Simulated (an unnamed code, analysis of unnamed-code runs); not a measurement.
# The vacancy V_K in KPF6 (R-3) at charge 0, part 2 of 2

Aim: the structure, spin and electronic states of V_K in KPF6 (R-3) with charge 0. The model is a cell of 64 host atoms with 1 K taken out.

unnamed code; plane-wave PAW DFT, PBEsol; relaxation and single points of a defect supercell.

So far: Starting point; Geometry, PBEsol.

## (2) Geometry, PBEsol (continued)

Level of this step: plane-wave PAW DFT, PBEsol; relaxation of all atoms of a defect supercell; PAW set soft_1 (unnamed code).

Relaxation path:

| step | energy less that of the first step (eV) | largest force component (eV/Å) |
| --- | --- | --- |
| 1 | 0.0000 | 3.6903 |
| 2 | -0.7011 | 2.6499 |
| 3 | -1.2469 | 1.1972 |
| 4 | -1.3942 | 0.0830 |
| 5 | -1.3977 | 0.0282 |
| 6 | -1.3982 | 0.0377 |
| 7 | -1.3985 | 0.0194 |
| 8 | -1.3985 | 0.0024 |
| 9 | -1.3985 | 0.0024 |

The atoms that moved most (Å, from the sites as typed, ahead of the random displacement, the mean shift of all atoms taken out):

| atom | dx | dy | dz | length |
| --- | --- | --- | --- | --- |
| F30 | 0.033 | 0.119 | 0.023 | 0.126 |
| F26 | -0.033 | -0.119 | -0.022 | 0.125 |
| F43 | 0.119 | 0.031 | -0.023 | 0.125 |
| F45 | -0.119 | -0.031 | 0.022 | 0.125 |
| F52 | 0.086 | -0.088 | 0.023 | 0.125 |
| F55 | -0.085 | 0.088 | -0.022 | 0.125 |
| F18 | -0.032 | -0.072 | -0.062 | 0.100 |
| F11 | 0.078 | 0.007 | -0.062 | 0.100 |

The largest force component ends at 0.0024 eV/Å, within the tolerance of 0.01 eV/Å. The energy fell by 1.40 eV, counted from the randomly displaced start.

Neighbours of the ideal centre at the end:

| atom | distance (Å) |
| --- | --- |
| F4 | 2.954 |
| F3 | 2.956 |
| F2 | 2.957 |
| F6 | 2.960 |
| F5 | 2.962 |
| F7 | 2.962 |
| F39 | 2.964 |
| F18 | 2.966 |
| F13 | 2.967 |
| F11 | 2.967 |
| F22 | 2.968 |
| F36 | 2.970 |

## (3) Single point on the relaxed structure

This run also reports how far each state near the gap is spread, and the spin density at the nuclei.

The input, q0_M1.point/input.yaml:

```yaml
crystal:
  checkpoint: "../q0_M1.relax_smeared.run"
  host: checkpoint
basis:
  ecutwfc: 420
  xc_grid: 2
hamiltonian:
  xc: pbesol
  pseudopotentials: { kind: paw, paw: { folder: soft_1 }, xc_functional: pbe }
kpoints:
  mp_grid: { grid: [1, 1, 1] }
magnetization:
  spin_polarized: true
  initial_magnetization: 1
  spin_locking: { lock_magnetization: hard }
scf:
  occupations: { method: fermi_dirac, width: 0.01 }
  max_iter: 80
output:
  forces: true
  eigenvalues: true
  charged_corrections:
    epsilon: [1.89, 1.89, 1.92]
    static_epsilon: [7.5, 7.5, 5.15]
    defect_position: [0.25, 0.25, 0.25]
  eigenstates: { localisation: true }
  populations: true
  efg: {}
  band_densities: [{ bands: [v1, v1] }, { bands: [c1, c1] }]
  write_density: true
  write_potential: true
  volumetric_format: npy
checkpoint:
  read: "../q0_M1.relax_smeared.run"
  write: "../q0_M1.point.run"
  compress: false
  write_wavefunctions: false
  write_every: 100000
```

Launch:

```
> dft run input.yaml --threads 4 --pin off --max-ram 7536MiB --backend cpu --events-out ev --progress --plain --runs-dir out
```

Numbers of over 12 decimals in the logs are rounded to 6 here.

The log of the run:

```text
[...]
crystal.checkpoint: the structure is that of <dir>, a `relax` run, at its step 9: its result, under pbesol at a charge of 0 e; 63 atoms read, 0 with a starting moment; crystal.structure_sha256 for this input is
[...]
Crystal: 63 atoms, lattice volume = 870.512 Å³
Basis set: ecut = 420 eV, 16965 PW (Γ), exchange–correlation on 144×144×144 points (8 copies of the dense FFT grid, shifted against one another)
Bands: 283, of which v1, the nominal top of the filled ones, is band 220 counted from 1 (219 counted from 0)
Symmetry: 1 space group operations
[...]
k-points: 1
[...]
Starting moments: Σ|m| = 1 μB on 63 of 63 sites; this step starts from the density that it was given
[...]
SCF iter   1: F=—  HF=-54994.355344 eV  |F-HF|=—  |Δ(HF+E_count)|=         —  Δρ=1.60e-7 (↑1.21e-7 ↓1.60e-7)  dr2=5.85e-10  dr2_m=2.20e-11  M=1.000 μB ∫|m|=1.101 μB  β_m=0.30  ethr=1.00e-12  ⟨swp⟩=6.0  Hψ=1388  notcnv=0
[...]
SCF iter   2: F=-54994.355344 eV  HF=-54994.355344 eV  |F-HF|=6.11e-10  |Δ(HF+E_count)|=  1.02e-10  Δρ=2.64e-7 (↑7.90e-8 ↓2.64e-7)  dr2=1.04e-9  dr2_m=1.32e-10  M=1.000 μB ∫|m|=1.101 μB  ethr=1.00e-12  ⟨swp⟩=7.0  Hψ=2349  notcnv=0
SCF 1 converged in 2 iterations: F = -54994.355344 eV  dr2 = 1.04e-9
[...]
WARN: The input density's exchange-correlation potential varies sharply where the density is thin. Do not read a vacuum level from v_tot or v_xc, or from such a field of the output density. [...]
SCF converged after 2 iterations
Magnetization: 1.0000 μB (220.0000 up, 219.0000 down)
Absolute magnetization: 1.1027 μB (∫|ρ↑−ρ↓|, with the PAW one-centre terms)
[...]
Per-site moments (μB) at R_I (Å): [(-0.00133122, 0.663148), (0.019339, 0.661462), (0.019316, 0.661471), [... 60 left out ...]
Free energy (F): -54994.355344 eV
[...]
Internal energy: -54994.355098 eV  (E = F + TS)
E sigma→0 (E₀):  -54994.355221 eV
Entropy (-TS):   -0.000246 eV (-0.004 meV/atom)
Fermi energy:    0.048634 (↑ 3.710417, ↓ 0.025831) eV
[...]
--- Forces (eV/Å), atoms counted from 1 ---
  atom   1  P     -0.00024535    -0.00028064    -0.00146087
  atom   2  F      0.00050045    -0.00013093     0.00023976
  atom   3  F      0.00014569    -0.00028178     0.00036261
  atom   4  F      0.00034266     0.00022261     0.00066068
  atom   5  F     -0.00004058     0.00023519    -0.00025417
  atom   6  F      0.00057289    -0.00033911     0.00040844
  atom   7  F      0.00003637     0.00020096    -0.00091660
  [... 3 atoms left out ...]
  atom  11  F      0.00015073     0.00062270     0.00062375
  [... 1 atom left out ...]
  atom  13  F     -0.00026181     0.00022779     0.00060861
  [... 4 atoms left out ...]
  atom  18  F      0.00041300     0.00008683     0.00019125
  [... 20 atoms left out ...]
  atom  39  F     -0.00055943    -0.00014643     0.00068145
  [... 24 atoms left out ...]
  max |Σ_I F_I| component: 1.47e-5 eV/Å
--- PAW observables at the nuclei: V_zz in 10²¹ V/m², potentials from the cell's mean, atoms counted from 1 ---
  [... 2 lines on atoms farther from the defect left out ...]
  atom   2  F  V_zz =   +18.441016   η = 0.0382   by run symmetry: allowed
            electrostatic potential = -733.204681 V   contact ρ = 3117.591035 e/Å³   contact ρ_s (e/Å³): all electrons +0.002095, valence +0.042581
  atom   3  F  V_zz =   +18.441983   η = 0.0381   by run symmetry: allowed
[...]
atom   4  F  V_zz =   +18.442263   η = 0.0381   by run symmetry: allowed
[...]
atom   5  F  V_zz =   +18.442368   η = 0.0380   by run symmetry: allowed
[...]
atom   6  F  V_zz =   +18.442888   η = 0.0381   by run symmetry: allowed
[...]
atom   7  F  V_zz =   +18.442383   η = 0.0382   by run symmetry: allowed
[...]
atom  11  F  V_zz =   +18.629787   η = 0.1441   by run symmetry: allowed
[...]
atom  13  F  V_zz =   +18.630553   η = 0.1440   by run symmetry: allowed
[...]
atom  18  F  V_zz =   +18.629630   η = 0.1441   by run symmetry: allowed
[...]
atom  39  F  V_zz =   +18.629796   η = 0.1441   by run symmetry: allowed
[...]
--- Band table (eV) ---
[...]
--- Löwdin populations: 63 sites ---
  site symbol       q [e]    m [muB]
     0      P      2.6204    -0.0041
     1      F      7.4165     0.0225
     2      F      7.4165     0.0225
     3      F      7.4165     0.0225
     4      F      7.4165     0.0224
     5      F      7.4165     0.0225
     6      F      7.4165     0.0225
  [... 3 atoms left out ...]
    10      F      7.4194     0.0335
  [... 1 atom left out ...]
    12      F      7.4193     0.0335
  [... 4 atoms left out ...]
    17      F      7.4194     0.0336
  [... 20 atoms left out ...]
    38      F      7.4194     0.0335
  [... 24 atoms left out ...]
  spilling = 0.008565 (of n_electrons = 439.000000)
--- Band densities, each state counted as filled ---
  window                                       electrons  max residual (eV)  cut levels
  bands: [v1, v1]                    1.000000 + 1.000000             2.9e-6           0
  bands: [c1, c1]                    1.000000 + 1.000000             3.6e-6           0
```

Run time: 16 s. Hardware: 4 threads of Arm Neoverse V1, shared host; peak memory 1.5 GiB; 58 s of CPU time.

From eigenstates.tsv, first k-point; energies on the run's zero. The participation number counts the atoms that a state is spread over, of 63; bands count from 0.

| spin | band | energy (eV) | occupation | participation | largest share on | share |
| --- | --- | --- | --- | --- | --- | --- |
| down | 213 | -0.155 | 1.00 | 19.8 | F36 | 0.08 |
| down | 214 | -0.134 | 1.00 | 20.8 | F18 | 0.10 |
| down | 215 | -0.134 | 1.00 | 20.8 | F36 | 0.08 |
| down | 216 | -0.105 | 1.00 | 30.5 | F7 | 0.05 |
| down | 217 | -0.105 | 1.00 | 30.5 | F2 | 0.07 |
| down | 218 | -0.038 | 1.00 | 17.9 | F11 | 0.07 |
| down | 219 | 0.090 | 0.00 | 44.0 | F11 | 0.03 |
| down | 220 | 7.422 | 0.00 | 62.0 | P9 | 0.02 |
| down | 221 | 8.983 | 0.00 | 26.8 | P25 | 0.09 |
| down | 222 | 8.983 | 0.00 | 26.8 | P9 | 0.08 |
| down | 223 | 9.046 | 0.00 | 33.3 | P57 | 0.08 |
| up | 214 | -0.180 | 1.00 | 23.1 | F18 | 0.08 |
| up | 215 | -0.180 | 1.00 | 23.1 | F36 | 0.09 |
| up | 216 | -0.167 | 1.00 | 32.7 | F7 | 0.05 |
| up | 217 | -0.167 | 1.00 | 32.7 | F2 | 0.06 |
| up | 218 | -0.142 | 1.00 | 19.9 | F11 | 0.07 |
| up | 219 | 0.007 | 1.00 | 47.0 | F13 | 0.03 |
| up | 220 | 7.413 | 0.00 | 62.0 | P9 | 0.02 |
| up | 221 | 8.973 | 0.00 | 26.7 | P25 | 0.09 |
| up | 222 | 8.973 | 0.00 | 26.8 | P9 | 0.08 |
| up | 223 | 9.031 | 0.00 | 32.4 | P57 | 0.08 |
| up | 224 | 9.228 | 0.00 | 25.5 | P33 | 0.10 |

Under PBEsol at the zone centre alone, the highest filled state is spin up, spread over 47 of 63 atoms, and the lowest empty one, 0.08 eV above it, is spin down, spread over 44 of 63 atoms.

Löwdin populations of the atoms near the centre, and their excess over far atoms of the same element, which can also hold differences between inequivalent host sites (the log counts sites from 0):

| atom | distance from the centre (Å) | electrons | excess |
| --- | --- | --- | --- |
| F4 | 2.95 | 7.416 | -0.030 |
| F3 | 2.96 | 7.416 | -0.030 |
| F2 | 2.96 | 7.416 | -0.030 |
| F6 | 2.96 | 7.416 | -0.030 |
| F5 | 2.96 | 7.417 | -0.030 |
| F7 | 2.96 | 7.416 | -0.030 |
| F39 | 2.96 | 7.419 | -0.027 |
| F18 | 2.97 | 7.419 | -0.027 |

The atoms' spheres hold 0.90 of the 1 μB, none over 0.03 μB.

Contact couplings A = (2/3) μ0 ge μB gN μN ρs / (2S h), for each element's most abundant magnetic isotope:

| atom | isotope | distance from the centre (Å) | contact spin density (e/Å³) | A (MHz) |
| --- | --- | --- | --- | --- |
| P1 | 31P | 3.56 | -0.0563 | -15.1 |
| P57 | 31P | 3.56 | -0.0563 | -15.1 |
| P17 | 31P | 4.39 | -0.0309 | -8.3 |
| P25 | 31P | 4.39 | -0.0309 | -8.3 |
| P33 | 31P | 4.40 | -0.0309 | -8.3 |
| P9 | 31P | 4.39 | -0.0309 | -8.3 |
| P41 | 31P | 4.40 | -0.0309 | -8.3 |
| P49 | 31P | 4.40 | -0.0309 | -8.3 |
| F51 | 19F | 4.72 | 0.00295 | 1.8 |
| F53 | 19F | 4.72 | 0.00294 | 1.8 |

Spin density in the ac plane at fractional y = 0.250, through the centre, with atoms of K within 0.45 Å of it.

Ten even steps from '0' (-1.26 × 1e-4 e/Å³) to '9' (1.74 × 1e-4 e/Å³), each cell a mean:
```
122593333464222216433334322
222143333332233313333333322
432233333453355423333347634
312333333454443233333335533
333333333333333333333333333
333333223333333333322233333
333333223333333334322333333
433333333333343333333333334
544433333321254343333333235
433433333322013344333332212
223443333338212233333332532
224763333567211235333344532
222473333464211105433344422
442233333442246402333334323
643333333595476422333346436
533334444454454233333334445
333344444433333333333333333
333344444443333333322233333
333344444433333333322233333
433334444433444333333333334
844333443332586443343333249
634533333332135344333332112
222443333335122234333320422
125763333556222246433332421
```
Columns run along a (9.7 Å), rows up along c (9.7 Å). Atoms in or near the plane, at fractional coordinates: K at (0.25, 0.75), K at (0.75, 0.25), K at (0.75, 0.75).

Electrostatic potential energy in the ac plane at fractional y = 0.250, through the centre, with atoms of K within 0.45 Å of it. With pseudopotentials it is smooth inside the atoms' cores, unlike the true potential.

Ten even steps from '_' (-35 eV) to '@' (10 eV), each cell a mean:
```
@@@@@@@@@@@@@@@@@@@@@@@@@@@@@@@@@@@@@@@@@@@@@@@@@@@@@@
@@@@@@@@@@@@@@@@@@@@@@@@@@@@@@@@@@@@@@@@@@@@@@@@@@@@@@
@@@@@@@@@@@@%%%%%%@@@@@@@@@@@@@@@@@@@@%%%%%%%%@@@@@@@@
@@@@@@@@%%##**++**%%%%@@@@@@@@@@@@@@%%##++**##%%@@@@@@
@@@@@@%%##==..__::**%%@@@@@@@@@@@@%%**::__..==##%%@@@@
@@@@@@%%**..______++%%@@@@@@@@@@%%##--______::##%%@@@@
@@@@@@%%**..____::**%%@@@@@@@@@@%%##--______==##@@@@@@
@@@@@@%%##==::--**%%@@@@@@@@@@@@@@%%**--::==##%%@@@@@@
@@@@@@@@%%%%####%%@@@@@@@@@@@@@@@@%%%%####%%%%@@@@@@@@
@@@@@@@@@@@@@@@@@@@@@@@@@@@@@@@@@@@@@@@@@@@@@@@@@@@@@@
@@@@@@@@@@@@@@@@@@@@@@@@@@@@@@@@@@@@@@@@@@@@@@@@@@@@@@
@@@@@@@@@@@@@@@@@@@@@@@@@@@@@@@@@@@@@@@@@@@@@@@@@@@@@@
@@@@@@@@@@@@@@@@@@@@@@@@@@@@@@@@@@@@@@@@@@@@@@@@@@@@@@
@@@@@@@@@@@@@@@@@@@@@@@@@@@@@@@@@@@@@@@@@@@@@@@@@@@@@@
@@@@@@@@@@@@@@@@@@@@@@@@@@@@@@@@@@@@@@%%%%%%%%@@@@@@@@
@@@@@@@@@@@@@@@@@@@@@@@@@@@@@@@@@@@@%%##++**##%%@@@@@@
@@@@@@@@@@@@@@@@@@@@@@@@@@@@@@@@@@%%**::__..==##%%@@@@
@@@@@@@@@@@@@@@@@@@@@@@@@@@@@@@@@@##--______::##%%@@@@
@@@@@@@@@@@@@@@@@@@@@@@@@@@@@@@@%%##--______==%%@@@@@@
@@@@@@@@@@@@@@@@@@@@@@@@@@@@@@@@@@%%**--::==##%%@@@@@@
@@@@@@@@@@@@@@@@@@@@@@@@@@@@@@@@@@%%%%####%%%%@@@@@@@@
@@@@@@@@@@@@@@@@@@@@@@@@@@@@@@@@@@@@@@@@@@@@@@@@@@@@@@
@@@@@@@@@@@@@@@@@@@@@@@@@@@@@@@@@@@@@@@@@@@@@@@@@@@@@@
@@@@@@@@@@@@@@@@@@@@@@@@@@@@@@@@@@@@@@@@@@@@@@@@@@@@@@
```
Columns run along a (9.7 Å; values clipped at the 3rd and 97th percentile), rows up along c (9.7 Å). Atoms in or near the plane, at fractional coordinates: K at (0.25, 0.75), K at (0.75, 0.25), K at (0.75, 0.75).

Valence density in the ac plane at fractional y = 0.250, through the centre, with atoms of K within 0.45 Å of it. It is the smooth field of the valence electrons, not physical close to the nuclei.

Values in e/Å³, 13 rows by 16 columns, each cell a mean:
```
0.0 0.0 0.0 0.0 0.0 0.0 0.0 0.0 0.0 0.0 0.0 0.0 0.0 0.0 0.0 0.0
0.1 0.0 0.0 0.1 0.3 0.1 0.0 0.0 0.1 0.0 0.0 0.1 0.3 0.1 0.0 0.0
0.0 0.0 0.3 2.0 2.8 0.9 0.1 0.0 0.0 0.0 0.3 2.0 2.8 0.9 0.1 0.0
0.0 0.0 0.5 2.9 3.3 0.9 0.1 0.0 0.0 0.0 0.5 2.9 3.3 0.9 0.1 0.0
0.0 0.0 0.1 0.5 0.4 0.1 0.0 0.1 0.0 0.0 0.1 0.5 0.4 0.1 0.0 0.0
0.0 0.0 0.0 0.0 0.0 0.0 0.0 0.0 0.0 0.0 0.0 0.0 0.0 0.0 0.0 0.0
0.0 0.0 0.1 0.0 0.0 0.0 0.0 0.0 0.0 0.0 0.1 0.0 0.0 0.0 0.0 0.0
0.0 0.0 0.0 0.0 0.0 0.0 0.0 0.0 0.0 0.0 0.0 0.0 0.0 0.0 0.0 0.0
0.0 0.0 0.0 0.0 0.0 0.0 0.0 0.0 0.0 0.0 0.1 0.7 1.2 0.4 0.0 0.0
0.0 0.0 0.0 0.0 0.0 0.0 0.0 0.0 0.0 0.0 0.5 3.1 3.9 1.2 0.1 0.0
0.0 0.0 0.0 0.0 0.0 0.0 0.0 0.0 0.0 0.0 0.3 1.6 1.7 0.4 0.0 0.0
0.0 0.0 0.0 0.0 0.0 0.0 0.0 0.0 0.0 0.0 0.0 0.1 0.1 0.0 0.0 0.0
0.0 0.0 0.0 0.0 0.0 0.0 0.0 0.0 0.0 0.0 0.0 0.0 0.0 0.0 0.1 0.0
```
Columns run along a (9.7 Å), rows up along c (9.7 Å). Atoms in or near the plane, at fractional coordinates: K at (0.25, 0.75), K at (0.75, 0.25), K at (0.75, 0.75).

From the caveats of place-levels on the PBEsol run of this state at the zone centre alone, each cut to its opening words:

- charge 0 (1 μB): its only k-point is the zone centre, where a defect's energies can be off by tenths of an eV or more
- charge 0 (1 μB): flagged: stability check not made

## (4) What came out

* charge: 0
* total moment: 1.00 μB, locked in the input
* energy gained in the first finished relaxation of this state as set up: 1.40 eV, from the randomly displaced start
* largest displacement from the ideal sites: 0.13 Å
* atoms nearest to the centre: F 2.95, F 2.96, F 2.96, F 2.96, F 2.96, F 2.96, F 2.96, F 2.97, F 2.97, F 2.97, F 2.97, F 2.97 Å
* highest filled state at the first k-point: spin up, spread over 47 of 63 atoms
* lowest empty state at the first k-point: 0.08 eV above it, spin down, spread over 44 of 63 atoms

**Reading.** At charge 0 the cell relaxes by 1.40 eV from its start (a figure that depends in part on that start) in its first finished relaxation; after the last one (PBEsol) atoms stand up to 0.13 Å from the ideal sites; at the first k-point the highest filled state is spread over 47 of 63 atoms and the lowest empty one lies 0.08 eV above it. place-levels (PBEsol) holds charge 0 at 1 μB, and puts (0/−1) at 0.33 eV above the valence top, with a gap of 7.25 eV. The energy fell by 1.399 eV from the randomly displaced start; against the sites as typed, F30 ends farthest off, by 0.13 Å, once the mean shift is taken out. Under PBEsol the spin or a carrier reads as spread out; as far as it is, those hyperfine couplings shrink as the cell grows and aren't those of a centre alone. Limits: sampling at the zone centre alone can move energies of charged and open-shell states by tenths of an eV or more in cells of this size; PBEsol makes the gap too small and tends to spread out bound carriers.

[Logs are printed without paths, hosts, clocks, repeated set-up lines and the standing remarks that a program may print on its own settings, such as how far it seeks lower states.]

[Hosts, paths, dates, database ids (printed as entryN), source tags and the programs' standing remarks are cut or masked in the printed files.]

[A defect's name tells the site on which it was built; relaxed atoms can leave that site.]

[For some hosts the program warned that the k-mesh of the response run may be too coarse for force constants and the static dielectric constant; such warnings are not shown here.]
